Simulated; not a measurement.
# Effective band structure of LiCaGaF6

Aim: the bands of LiCaGaF6 unfolded onto the small cell's zone, to see what the superstructure does to them.

Method: DFT, LDA, plane-wave PAW, default files, scalar-relativistic, in the first sound run; inputs show where later runs differ.

## Step 1: Set-up

The structure is trigonal, space group P-31c (No. 163). Conventional cell: a = 5.170 Å, b = 5.170 Å, c = 9.878 Å, α = 90.00°, β = 90.00°, γ = 120.00°. Nearest to Ga lie 6 F at 1.92 Å. Nearest to Ca lie 6 F at 2.31 Å. Nearest to F lie 1 Ga at 1.92 Å and 1 Li at 2.05 Å and 1 Ca at 2.31 Å. Li has 6 F at 2.05 Å nearest. Farther neighbours and most contacts between anions are not listed.

## Step 2: Unfolding onto the small cell

The supercell folds the bands of 2 small cells together. Projecting each state on the small cell's wave vectors undoes that and gives the initial-state part of what angle-resolved photoemission maps, without matrix elements.

Contents of input.yaml:

```yaml
crystal:
  lattice:
    - [5.1702053602, 0.0, 0.0]
    - [-2.5851026801, 4.4775291847, 0.0]
    - [0.0, 0.0, 9.878085]
  atoms:
    - { symbol: Ga, position: [0.3333333333, 0.6666666667, 0.75] }
    - { symbol: Ga, position: [0.6666666667, 0.3333333333, 0.25] }
    - { symbol: Ca, position: [0.0, 0.0, 0.5] }
    - { symbol: Ca, position: [0.0, 0.0, 0.0] }
    - { symbol: F, position: [0.6338716667, 0.9809093333, 0.859714] }
    - { symbol: F, position: [0.0190906667, 0.6529623333, 0.859714] }
    - { symbol: F, position: [0.9809093333, 0.6338716667, 0.359714] }
    - { symbol: F, position: [0.3470376667, 0.3661283333, 0.859714] }
    - { symbol: F, position: [0.3661283333, 0.3470376667, 0.359714] }
    - { symbol: F, position: [0.3661283333, 0.0190906667, 0.140286] }
    - { symbol: F, position: [0.6529623333, 0.6338716667, 0.140286] }
    - { symbol: F, position: [0.6529623333, 0.0190906667, 0.359714] }
    - { symbol: F, position: [0.3470376667, 0.9809093333, 0.640286] }
    - { symbol: F, position: [0.6338716667, 0.6529623333, 0.640286] }
    - { symbol: F, position: [0.0190906667, 0.3661283333, 0.640286] }
    - { symbol: F, position: [0.9809093333, 0.3470376667, 0.140286] }
    - { symbol: Li, position: [0.6666666667, 0.3333333333, 0.75] }
    - { symbol: Li, position: [0.3333333333, 0.6666666667, 0.25] }
kpoints:
  mp_grid: { grid: [6, 6, 4] }
  band_path:
    path:
      - [[0.0, 0.0, 0.0], [0.5, 0.0, 0.0], [0.333333, 0.333333, 0.0], [0.0, 0.0, 0.0], [0.0, 0.0, 0.5], [0.5, 0.0, 0.5], [0.333333, 0.333333, 0.5], [0.0, 0.0, 0.5]]
      - [[0.5, 0.0, 0.5], [0.5, 0.0, 0.0]]
      - [[0.333333, 0.333333, 0.5], [0.333333, 0.333333, 0.0]]
    npoints: 5
scf:
  occupations: { method: fermi_dirac, width: 0.02 }
  n_extra_bands: 14
hamiltonian:
  xc: lda
  pseudopotentials: { kind: paw }
output:
  forces: true
  stress: true
  dos:
    projected:
      site_lists:
        Ga1: [0, 1]
        Ca3: [2, 3]
        F5: [4, 5, 6, 7, 8, 9, 10, 11, 12, 13, 14, 15]
        Li17: [16, 17]
    de: 0.05
    e_range: [-30, 12]
    nscf_kmesh: { grid: [12, 12, 4] }
  fatbands: true
  eigenstates:
    kpoints:
      - [0.0, 0.0, 0.0]
      - [0.05, 0.0, 0.0]
      - [0.1, 0.0, 0.0]
      - [0.15, 0.0, 0.0]
      - [0.2, 0.0, 0.0]
      - [0.25, 0.0, 0.0]
      # [... 29 more points ...]
      - [0.0, 0.0, -0.2]
      - [0.0, 0.0, -0.1]
    e_range: [-12.0, 8.0]
    unfold: { supercell_matrix: [[1, 0, 0], [0, 1, 0], [0, 0, 2]] }
```

Command:

```
$ dft run input.yaml --threads 4 --pin off --max-ram 10240MiB --backend cpu --events-out ev --progress --plain --runs-dir out
```

Numbers of over 12 decimals in the logs are rounded to 6 here.

The program printed:

```text
scf.n_extra_bands = 14 over 68 filled bands (N_el = 136.0): the run solves 82 bands
Engine: dft, aarch64-unknown-linux-gnu
Pseudopotentials: kind: paw
Pseudopotential: Ga, paw, valence charge 13, recommended cutoff 420 eV (normal), Ga.paw
Pseudopotential: Ca, paw, valence charge 10, recommended cutoff 420 eV (normal), Ca.paw
Pseudopotential: F, paw, valence charge 7, recommended cutoff 420 eV (normal), F.paw
Pseudopotential: Li, paw, valence charge 3, recommended cutoff 420 eV (normal), Li.paw
Functional definition: SPW92
  exchange = slater_x
  correlation = pw_c
Crystal: 18 atoms, lattice volume = 228.675 Å³
Basis set: ecut = 420 eV, 4479 PW (Γ)
Bands: 82, of which v1, the nominal top of the filled ones, is band 68 counted from 1 (67 counted from 0)
Symmetry: 12 space group operations
Space group: P-31c (ITA 163), of the structure as read, at distance tolerance 6.1e-5 Å
k-points: 24 of 144
Non-local potential: Ga, projectors of the file, l = 0: 2, l = 1: 2, l = 2: 3, l = 3: 1
Non-local potential: Ca, projectors of the file, l = 0: 3, l = 1: 2, l = 2: 2
Non-local potential: F, projectors of the file, l = 0: 2, l = 1: 2, l = 2: 1
Non-local potential: Li, projectors of the file, l = 0: 3, l = 1: 2, l = 2: 1
PAW form: soft (Blöchl's): semilocal exchange-correlation on the pseudo side does not see the compensation charge
PAW frozen core: Ga, regenerated for the run's functional, and the local potential with it (the file was generated under x = pbe(κ = 0.804, μ = 0.219515), c = pbe(β = 0.066725))
PAW frozen core: Ca, regenerated for the run's functional, and the local potential with it (the file was generated under x = pbe(κ = 0.804, μ = 0.219515), c = pbe(β = 0.066725))
PAW frozen core: F, regenerated for the run's functional, and the local potential with it (the file was generated under x = pbe(κ = 0.804, μ = 0.219515), c = pbe(β = 0.066725))
PAW one-centre angular grid: Ga, 590 points (default); XC on 64 Gauss nodes
PAW one-centre angular grid: Ca, 110 points (default); XC on 64 Gauss nodes
PAW one-centre angular grid: F, 110 points (default); XC on 64 Gauss nodes
PAW one-centre angular grid: Li, 110 points (default); XC on 64 Gauss nodes
Initial density: superposition of atomic densities (neutral atoms: chi_scale 0, normalization atom), corrected by the library's trained network
Initial wavefunctions: pseudopotential atomic-orbital guess
Functional: x = slater, c = lda
SCF iter   1: F=—  HF=-20911.682236 eV  |F-HF|=—  |Δ(HF+E_count)|=         —  Δρ=1.97e-2  dr2=6.23e-1  ethr=1.77e-3  ⟨swp⟩=7.7  Hψ=8469  notcnv=0  defer=75
preconditioner: auto → Resta (q_TF=auto, 2.502 Å⁻¹)  ε∞=3.7  [insulator: Δε(μ)=5.907 eV  Ē_g=17.023 eV  σ=0.020 eV  W_gap=1.00  n_scr=54 (ndim 8)  ℏωp=27.8 eV  f_vac=0.142  D(μ)=0.00/eV (n_scr^D=0)  ε∞_Penn≈3.7]
SCF iter   2: F=—  HF=-20911.494169 eV  |F-HF|=—  |Δ(HF+E_count)|=   1.88e-1  Δρ=4.78e-3  dr2=1.50e-2  ethr=4.58e-4  ⟨swp⟩=2.6  Hψ=3458  notcnv=0  defer=140
SCF iter   3: F=—  HF=-20911.488308 eV  |F-HF|=—  |Δ(HF+E_count)|=   5.86e-3  Δρ=1.96e-3  dr2=4.98e-3  ethr=1.10e-5  ⟨swp⟩=2.0  Hψ=3656  notcnv=0  defer=140
SCF iter   4: F=—  HF=-20911.487281 eV  |F-HF|=—  |Δ(HF+E_count)|=   1.03e-3  Δρ=9.60e-4  dr2=1.08e-3  ethr=3.66e-6  ⟨swp⟩=2.0  Hψ=2080  notcnv=0  defer=140
SCF iter   5: F=—  HF=-20911.486749 eV  |F-HF|=—  |Δ(HF+E_count)|=   5.32e-4  Δρ=2.49e-4  dr2=8.72e-5  ethr=7.92e-7  ⟨swp⟩=2.0  Hψ=2596  notcnv=0  defer=140
SCF iter   6: F=—  HF=-20911.486727 eV  |F-HF|=—  |Δ(HF+E_count)|=   2.22e-5  Δρ=3.65e-5  dr2=3.24e-6  ethr=6.41e-8  ⟨swp⟩=2.0  Hψ=3376  notcnv=0  defer=140
SCF iter   7: F=-20911.486728 eV  HF=-20911.486728 eV  |F-HF|=5.34e-9  |Δ(HF+E_count)|=   1.05e-6  Δρ=5.52e-6  dr2=8.06e-8  ethr=7.35e-11  ⟨swp⟩=10.3  Hψ=10168  notcnv=0
SCF 1 converged in 7 iterations: F = -20911.486728 eV  dr2 = 8.06e-8
  greatest PAW one-centre occupation: 1.000 electrons in one spin orbital (limit 2), on the Li atom at site 17 (counted from 0), in its partial waves of l = 0
NSCF: frozen V_eff on 48 k-points
NSCF: frozen V_eff on 69 k-points
[...]
SCF converged after 7 iterations
Free energy (F): -20911.486728 eV
Harris-Foulkes:  -20911.486728 eV  (|F-HF|=5.34e-9)
Internal energy: -20911.486728 eV  (E = F + TS)
E sigma→0 (E₀):  -20911.486728 eV
Fermi energy:    3.863190 eV
--- Per-component energies (eV) ---
  E_band       = -1174.721221
  E_kinetic    = 3286.903674
  E_local      = -13718.412780  (includes V_loc(G=0)·N_el)
  E_nonlocal   = 1851.223251
  E_hartree    = 5463.155958
  E_xc         = -1358.203476
  E_vxc        = -1688.550251  (∫ρ·V_xc dr)
  E_paw        = -7771.582287  (= ΣΔE_a)
  E_vpaw       = -1832.242261  (= ΣTr[D̂ρ^β])
  E_aug_tail   = 0.024320  (compensation charges beyond the density's cutoff)
  E_ewald      = -8669.977699
  E_core_change = 5.382312  (= ΣΔE_core)
  E_smearing   = -0.000000  (= −TS)
  E_closure    = 0.000000  (closes the sum)
  Σ components = -20911.486728   (vs F -20911.486728, Δ=0.00e0)
--- Forces (eV/Å), atoms counted from 1 ---
  atom   1  Ga    -0.00000000    -0.00000000     0.00000000
  atom   2  Ga     0.00000000     0.00000000     0.00000000
  atom   3  Ca    -0.00000000     0.00000000    -0.00000000
  atom   4  Ca     0.00000000     0.00000000    -0.00000000
  atom   5  F     -0.06547489    -0.29340624    -0.26012930
  atom   6  F      0.28683470     0.09000020    -0.26012930
  atom   7  F     -0.22135981    -0.20340604    -0.26012930
  atom   8  F     -0.22135981     0.20340604    -0.26012930
  atom   9  F      0.28683470    -0.09000020    -0.26012930
  atom  10  F      0.06547489     0.29340624     0.26012930
  atom  11  F      0.22135981    -0.20340604     0.26012930
  atom  12  F     -0.06547489     0.29340624    -0.26012930
  atom  13  F      0.06547489    -0.29340624     0.26012930
  atom  14  F     -0.28683470     0.09000020     0.26012930
  atom  15  F      0.22135981     0.20340604     0.26012930
  atom  16  F     -0.28683470    -0.09000020     0.26012930
  atom  17  Li     0.00000000     0.00000000     0.00000000
  atom  18  Li     0.00000000    -0.00000000     0.00000000
  max |Σ_I F_I| component: 1.67e-16 eV/Å
--- Stress (GPa, compression-positive) ---
       -8.309528      -0.000000      -0.000000
       -0.000000      -8.309528       0.000000
       -0.000000       0.000000      -8.013513
  P = ⅓ Tr σ = -8.2109 GPa (-82.109 kbar)
--- Band table (eV; the first three rows and the last of 24) ---
  k-point 0: bands = [... 64 lower, 0.5837, 0.6448, 0.7197, 0.7197, 6.8887, 8.2415, 9.6309, 9.9480, ... 10 higher]
  k-point 1: bands = [... 64 lower, 0.6097, 0.6097, 0.6992, 0.6992, 7.0384, 7.9444, 9.9014, 9.9810, ... 10 higher]
  k-point 2: bands = [... 64 lower, 0.6536, 0.6536, 0.6536, 0.6536, 7.4369, 7.4369, 10.0267, 10.0267, ... 10 higher]
  k-point 23: bands = [... 64 lower, 0.5899, 0.6854, 0.7285, 0.7285, 8.5246, 8.5246, 9.8980, 9.9230, ... 10 higher]
```

Run time: 37 s. Hardware: 4 threads of Arm Neoverse V2, shared host; peak memory 1 GiB.

Reading the cycles: dr2 is the Hartree energy of the density residual (eV), the measure of convergence; HF is the Harris–Foulkes estimate of the energy, which meets the free energy F at convergence.

This step gave:

```
free energy                                    : -20911.4867 eV
Fermi energy                                   : 3.863 eV
symmetry operations                            : 12
pressure                                       : -8.211 GPa
gap on the k-mesh                              : 6.137 eV
zero of energy                                 : valence-band maximum
share of occupied states in no projected shell : 0.0054 of the occupied states in the window
gap on the path                                : 6.135 eV
least direct gap on the path                   : 6.169 eV
valence top on path                            : 0.0023 eV
```

A(k,E), total over k along the path and E. Zero: valence-band maximum.

Values in eV⁻¹, 12 rows by 16 columns, each cell a mean:
```
1.9 1.9 1.6 1.6 1.7 1.7 1.8 1.9 1.9 2.2 1.8 1.6 2.1 2.3 2.3 1.9
1.1 1.2 1.5 1.7 1.8 1.6 1.3 1.1 1.1 1.0 1.1 1.3 1.3 1.2 1.2 1.3
0.5 0.6 0.4 0.3 0.2 0.3 0.6 0.6 0.5 0.6 0.5 0.4 0.4 0.3 0.3 0.2
0.1 0.1 0.0 0.0 0.0 0.0 0.1 0.1 0.2 0.1 0.1 0.1 0.1 0.0 0.0 0.0
0.1 0.1 0.1 0.1 0.1 0.1 0.1 0.1 0.1 0.1 0.1 0.1 0.1 0.1 0.1 0.1
0.1 0.1 0.1 0.1 0.1 0.1 0.1 0.1 0.1 0.1 0.1 0.1 0.1 0.1 0.1 0.1
3.3 3.1 2.9 2.9 2.9 2.9 3.0 3.3 3.4 3.4 3.3 3.2 3.1 3.1 3.2 3.2
4.8 5.1 5.3 5.3 5.3 5.3 5.2 4.9 4.8 4.8 4.9 4.9 5.0 5.1 5.0 4.9
1.8 1.8 1.8 1.8 1.8 1.8 1.8 1.8 1.8 1.8 1.9 1.9 1.9 1.8 1.8 1.9
0.7 0.7 0.6 0.6 0.6 0.6 0.7 0.7 0.7 0.7 0.6 0.6 0.6 0.6 0.6 0.7
0.1 0.1 0.1 0.1 0.1 0.1 0.1 0.1 0.1 0.1 0.1 0.1 0.1 0.1 0.1 0.1
0.0 0.0 0.0 0.0 0.0 0.0 0.0 0.0 0.0 0.0 0.0 0.0 0.0 0.0 0.0 0.0
```
Columns: k along the path (Å⁻¹) from 0 to 3.66; rows upwards: E (eV) from -8.59 to 10.8.

The electronic bands at the labelled points (eV, zero at the valence-band maximum; v1 is the highest filled band, c1 the lowest empty one):

```csv
point,v4,v3,v2,v1
Γ,-0.17,-0.11,-0.03,-0.03
0.40 of the way,-0.15,-0.07,-0.05,-0.03
M,-0.14,-0.14,-0.04,-0.01
0.40 of the way,-0.14,-0.14,-0.05,-0.01
K,-0.14,-0.11,-0.03,-0.03
0.40 of the way,-0.12,-0.09,-0.06,0.00
Γ,-0.17,-0.11,-0.03,-0.03
0.40 of the way,-0.15,-0.15,-0.04,-0.04
A,-0.10,-0.10,-0.10,-0.10
0.40 of the way,-0.15,-0.15,-0.04,-0.04
L,-0.09,-0.09,-0.03,-0.03
0.60 of the way,-0.09,-0.06,-0.03,-0.03
H,-0.12,-0.04,-0.04,-0.03
0.40 of the way,-0.14,-0.10,-0.04,-0.02
A,-0.10,-0.10,-0.10,-0.10
jump to L,-0.09,-0.09,-0.03,-0.03
0.40 of the way,-0.12,-0.08,-0.03,-0.03
M,-0.14,-0.14,-0.04,-0.01
jump to H,-0.12,-0.04,-0.04,-0.03
0.40 of the way,-0.10,-0.07,-0.07,-0.04
K,-0.14,-0.11,-0.03,-0.03
```

Of the projections kept (Ga s, Ga p, Ga d, F p, not projected), the largest for each band there; the rest of the weight can lie on other orbitals:

```csv
point,v4,v3,v2,v1
Γ,F p 0.99,F p 0.99,F p 1.00,F p 1.00
M,F p 0.99,F p 1.00,F p 0.99,F p 0.99
K,F p 0.99,F p 1.00,F p 0.99,F p 0.99
Γ,F p 0.99,F p 0.99,F p 1.00,F p 1.00
A,F p 1.00,F p 1.00,F p 1.00,F p 1.00
L,F p 0.99,F p 0.99,F p 0.99,F p 0.99
```

Peaks of A(k,E) at the labelled points: for each region the eleven nearest the zero at most, each over 6 % of that point's highest, and the highest may be left out; weight and spread sum the levels within three half widths or 0.3 eV, so near peaks share levels. Peaks of the spectral function, the first 40 of 57 rows:

```csv
point,weight on,E (eV),A (1/eV),weight near the peak,rms spread of levels (eV)
Γ,total,-4.47,1.908,1.081,0.078
Γ,total,-2.85,4.109,1.945,0.068
Γ,total,-2.35,2.759,1.214,0.149
Γ,total,-1.55,5.698,3.927,0.206
Γ,total,-0.65,9.125,6.56,0.219
Γ,total,-0.19,10.56,7.787,0.216
Γ,total,6.13,1.82,0.838,0
Γ,total,9.25,6.168,3.036,0.051
Γ,total,10.71,4.585,2.614,0.107
M,total,-4.51,1.783,0.988,0.073
M,total,-2.59,4.61,2.941,0.142
M,total,-1.95,3.016,2.285,0.281
M,total,-1.39,6.264,5.305,0.259
M,total,-0.83,7.895,7.435,0.241
M,total,-0.47,7.974,7.209,0.256
M,total,7.75,1.957,1.11,0.084
M,total,9.17,4.755,2.98,0.119
M,total,9.93,1.897,0.73,0
K,total,-4.51,2.135,0.964,0
K,total,-2.55,5.973,2.925,0.05
K,total,-1.41,5.686,5.449,0.269
K,total,-1.07,6.252,6.222,0.259
K,total,-0.75,8.369,7.478,0.248
K,total,-0.09,7.27,4.181,0.137
K,total,7.77,2.325,1.048,0
K,total,9.13,6.373,2.997,0.024
K,total,10.15,3.635,1.609,0.015
A,total,-4.43,1.644,0.919,0.078
A,total,-2.67,4.654,3.169,0.172
A,total,-2.39,3.641,2.786,0.15
A,total,-1.83,5.279,2.894,0.125
A,total,-0.95,8.795,5.226,0.144
A,total,-0.17,8.255,5.946,0.16
A,total,7.49,1.677,0.748,0
A,total,8.89,2.732,2.974,0.191
A,total,9.29,4.97,3.964,0.25
L,total,-4.49,1.829,1.012,0.073
L,total,-2.99,2.471,1.386,0.181
L,total,-2.41,4.05,2.464,0.184
L,total,-1.05,5.986,5.352,0.264
```

Edge weights, by row:

```csv
state (among the solved points),E (eV),k1,k2,k3,weight
valence top,0.003,0.2222,0.2222,0,0.879
valence top,0.003,0.2222,0.2222,0.5,0.121
conduction bottom,6.137,0,0,0,0.838
conduction bottom,6.137,0,0,0.5,0.162
```

The DOS has structure finer than the step of the table below, so its rows give means over 1 eV, whole bins alone (the curve runs from -21.5 to 10.3 eV). Peaks (eV: height): total -19.4: 55.2, -16.6: 120, -10.9: 191, 9.2: 63.5; F 2p -4.5: 24.4, -1.8: 23.1, -0.5: 42.6, -0.1: 43.8; Ga 3d -10.9: 185; Ga 4p -19.5: 3.35, -2.5: 1.99, 9.2: 1.12, 10.0: 3.09; Ga 4s -19.9: 2.44, -4.5: 8.71, 7.7: 5.55.

* holds the states left over by the projection beside any projected weight of its own, shared among the starred shells. DOS against E, zero at the valence-band maximum; means over each step; 7 of 11 lines; values in states/eV/cell:

```csv
E (eV),total,F 2p,Ga 3d,Ga 4p,Ga 4s,F 2s,Ca 3d* = Li 2p*
-21,0,0,0,0,0,0,0
-20,5.99,0.0225,0.00881,0.190,0.363,4.90,0
-19,18.0,0.0206,0.211,0.896,0.0159,16.1,0
-18,0,0,0,0,0,0,0
-17,12.0,0.157,0.0242,0.0175,0.0114,0.733,0
-16,0,0,0,0,0,0,0
-15,0,0,0,0,0,0,0
-14,0,0,0,0,0,0,0
-13,0,0,0,0,0,0,0
-12,0,0,0,0,0,0,0
-11,20.0,0.368,19.4,6.4e-4,3.3e-5,0.243,0.00255
-10,0,0,0,0,0,0,0
-9,0,0,0,0,0,0,0
-8,0,0,0,0,0,0,0
-7,0,0,0,0,0,0,0
-6,0,0,0,0,0,0,0
-5,1.92,1.32,3.0e-4,0.00123,0.471,0.100,0.00928
-4,2.08,1.42,3.1e-4,0.00139,0.510,0.107,0.00931
-3,8.36,7.32,0.00833,0.740,0.00187,0.114,0.0406
-2,11.8,10.9,0.0695,0.345,0.00424,0.0708,0.0714
-1,28.3,27.3,0.236,0.0933,0.00885,0.0466,0.162
0,19.5,19.3,0.0667,0.0189,0.00127,0.00667,0.0490
1,0,0,0,0,0,0,0
2,0,0,0,0,0,0,0
3,0,0,0,0,0,0,0
4,0,0,0,0,0,0,0
5,0,0,0,0,0,0,0
6,0.109,0.0138,0,8.3e-4,0.0292,0.0200,4.8e-4
7,1.61,0.322,0,0.0262,0.625,0.202,0.0251
8,2.28,0.554,0,0.0131,1.21,0.165,0.0902
9,12.0,0.212,7.9e-4,0.285,0.0471,0.0745,5.53
```

Simulated valence spectra by photon energy, shown to 13 eV, since a deeper line would dwarf them at some energies; the 100 % can be that line's tail at the edge; this run's widths, added to any smearing of the DOS itself: Gaussian 0.6 eV, Lorentzian 0.05 eV plus 0.08 an eV of depth. Intensity against binding energy, zero at the valence-band maximum; values in % of the maximum within 13 eV:

```csv
binding energy (eV),21.2 eV,150 eV,1486.7 eV,5950 eV
-1.0,1.17,1.26,0.704,1.24
-0.5,6.58,5.88,2.18,2.80
0.0,60.6,52.1,16.8,17.8
0.5,99.8,86.8,28.8,30.7
1.0,76.7,66.9,22.9,26.2
1.5,46.7,40.8,14.5,18.3
2.0,29.2,25.6,9.65,13.9
2.5,32.8,28.4,11.8,21.4
3.0,18.2,16.0,7.08,13.8
3.5,4.01,4.05,2.48,6.97
4.0,4.14,4.48,3.93,18.6
4.5,7.97,8.27,7.77,42.2
5.0,3.32,3.99,3.85,18.0
5.5,0.942,1.89,1.94,5.78
6.0,0.486,1.66,1.80,3.95
6.5,0.322,1.78,1.97,3.66
7.0,0.236,2.08,2.32,3.86
7.5,0.183,2.58,2.86,4.37
8.0,0.148,3.40,3.73,5.26
8.5,0.122,4.80,5.17,6.75
9.0,0.103,7.45,7.85,9.49
9.5,0.0886,13.3,13.7,15.4
10.0,-,29.4,29.8,31.3
10.5,-,72.2,72.4,73.0
11.0,-,98.0,98.0,98.1
11.5,-,52.4,52.9,54.6
12.0,-,21.3,22.2,25.4
12.5,-,10.8,12.1,16.2
```

Maxima picked by a test of local sharpness, so broad peaks and shoulders can be missing; peaks within 0.45 eV of a curve's cut are left out. Valence peaks, by row:

```csv
photon energy (eV),binding energy (eV),height (% of the maximum within 13 eV),main shell,its share (%)
21.2,4.476,7.991,F 2p,98.61
21.2,2.576,33.21,F 2p,97.49
21.2,0.5256,100,F 2p,99.26
150,19.38,22.45,F 2s,87.96
150,16.63,15.41,Ca 3p,75.88
150,10.93,100,Ga 3d,98.65
150,4.476,8.283,F 2p,80.73
150,2.576,28.74,F 2p,95.53
150,0.5256,87.06,F 2p,96.7
1487,19.38,68.59,F 2s,91.23
1487,16.63,41.12,Ca 3p,77.47
1487,10.93,100,Ga 3d,97.43
1487,4.476,7.774,Ga 4s,39.9
1487,2.576,12.05,F 2p,69.8
1487,0.5756,29.02,F 2p,88.6
5950,19.38,258.4,F 2s,93.52
5950,16.68,107.4,Ca 3p,68.38
5950,10.93,100,Ga 3d,91.33
5950,4.476,42.22,Ga 4s,75.82
5950,2.576,22.01,F 2p,38.31
5950,0.6256,31.19,F 2p,81.99
```

[end of part 1 of 2]

[Logs are printed without paths, hosts, clocks, repeated set-up lines and the standing remarks that a program may print on its own settings, such as how far it seeks lower states.]

[Hosts, paths, dates, database ids (printed as entryN), source tags and the programs' standing remarks are cut or masked in the printed files.]

[Maps of the electrostatic potential energy from the program leave out the sawtooth potential of an applied field or a dipole correction, so their vacuum need not be flat; work functions include it.]
